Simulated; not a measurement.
# C127N (N_C): charge-transition level (+1/0) of N_C above the valence top against share of exact exchange, fitted and tested on a withheld row

System: C127N (N_C), 127 C and 1 N in the cell. Cell as run: a = 10.052, b = 10.052, c = 10.052 Å, angles 60.0, 60.0, 60.0°, 128 atoms. From the study “How the gap and the level of N_C in C (Fd-3m) follow the exchange fraction”.

Method: plane-wave PAW DFT; relaxations with PBEsol, then single points with HSE06 form with several shares of exact exchange, on supercells at fixed charge in a uniform background. Settings shared by all rows: PAW set soft 1. The atoms were held at the semilocal structure, so a distortion that exact exchange would bring is missing. Only the charges 0 and +1 were run, each from one start, so (+1/0) need not be a change between stable states. Left out, since run at other k-points: 0 (PBEsol).

One row a share; atoms held at the PBEsol structures; one point at (¼, ¼, ¼).

Results; the value marked ? is withheld:

```tsv
share of exact exchange	charge-transition level (+1/0) of N_C above the valence top (eV)
0.1	2.9334
0.2	?
0.25	3.3061
0.3	3.4318
0.4	3.6852
```

Fit the rows given and predict the charge-transition level (+1/0) of N_C above the valence top at share of exact exchange = 0.2.

**Law.** With the atoms held, the exchange term enters the Hamiltonian in proportion to its share α and the orbitals change little, so a charge-transition level of a localised state, formed from total energies and counted from the valence top, moves nearly on a straight line in α. In symbols, E = c0 + c1 α, with charge-transition level (+1/0) of N_C above the valence top in eV.

**Fit.** Least squares on 4 rows: the means are 0.2625 for α and 3.33912 for the value; the sums about the means are Sxx = 0.046875 and Sxy = 0.117404. So c1 = Sxy/Sxx = 2.50461 and c0 = 3.33912 − c1 × 0.2625 = 2.68166.

```tsv
share of exact exchange	α	computed	fit	computed − fit
0.1	0.1	2.9334	2.93212	0.00128
0.25	0.25	3.3061	3.30781	-0.00171
0.3	0.3	3.4318	3.43304	-0.00124
0.4	0.4	3.6852	3.68350	0.00170
```

The slope is 0.25 eV for each 0.1 of exact exchange.

**Prediction.** At share of exact exchange = 0.2, α = 0.2, so the law predicts 3.18258 eV. The computed value is 3.1814 eV, 0.00118 below the prediction (under 0.1 % of it). The row lies between fitted rows, so this is an interpolation. The miss is smaller than the rms residual of the fit, 0.00150.

Wall times in the study that this comes from, which may hold more runs than are used here, on shared hosts:

| run | level | formula | atoms | charge | k-mesh | cutoff | hardware | runs | wall time |
| --- | --- | --- | --- | --- | --- | --- | --- | --- | --- |
| SCF and fields at the nuclei, from a saved state | HSE06-type hybrid, spin-polarised | C127N | 128 | 0 | 1×1×1 | 420 eV | 1 × NVIDIA GB200 (shared by up to 2 runs) with 32 threads of Arm Neoverse V2 | 3 | 17 s each |
| SCF, from a saved state | HSE06-type hybrid | C127N | 128 | +1 | 1×1×1 | 420 eV | 1 × NVIDIA GB200 (shared by up to 2 runs) with 32 threads of Arm Neoverse V2 | 3 | 6.6 to 7 s each |
| SCF and bands | HSE06-type hybrid | C | 2 | 0 | 4×4×4 | 420 eV | 1 × NVIDIA GB200 (shared by up to 2 runs) with 32 threads of Arm Neoverse V2 | 3 | 41 to 49 s each |
| place-levels (post-processing) | HSE06-type hybrid | C127N | 128 | 0 | – | – | 32 threads of Arm Neoverse V2 | 1 | 0.19 s |

Each time is that of one step. Some steps read the files of earlier runs, which need not all be listed here.

[Logs are printed without paths, hosts, clocks, repeated set-up lines and the standing remarks that a program may print on its own settings, such as how far it seeks lower states.]

[Hosts, paths, dates, database ids (printed as entryN), source tags and the programs' standing remarks are cut or masked in the printed files.]
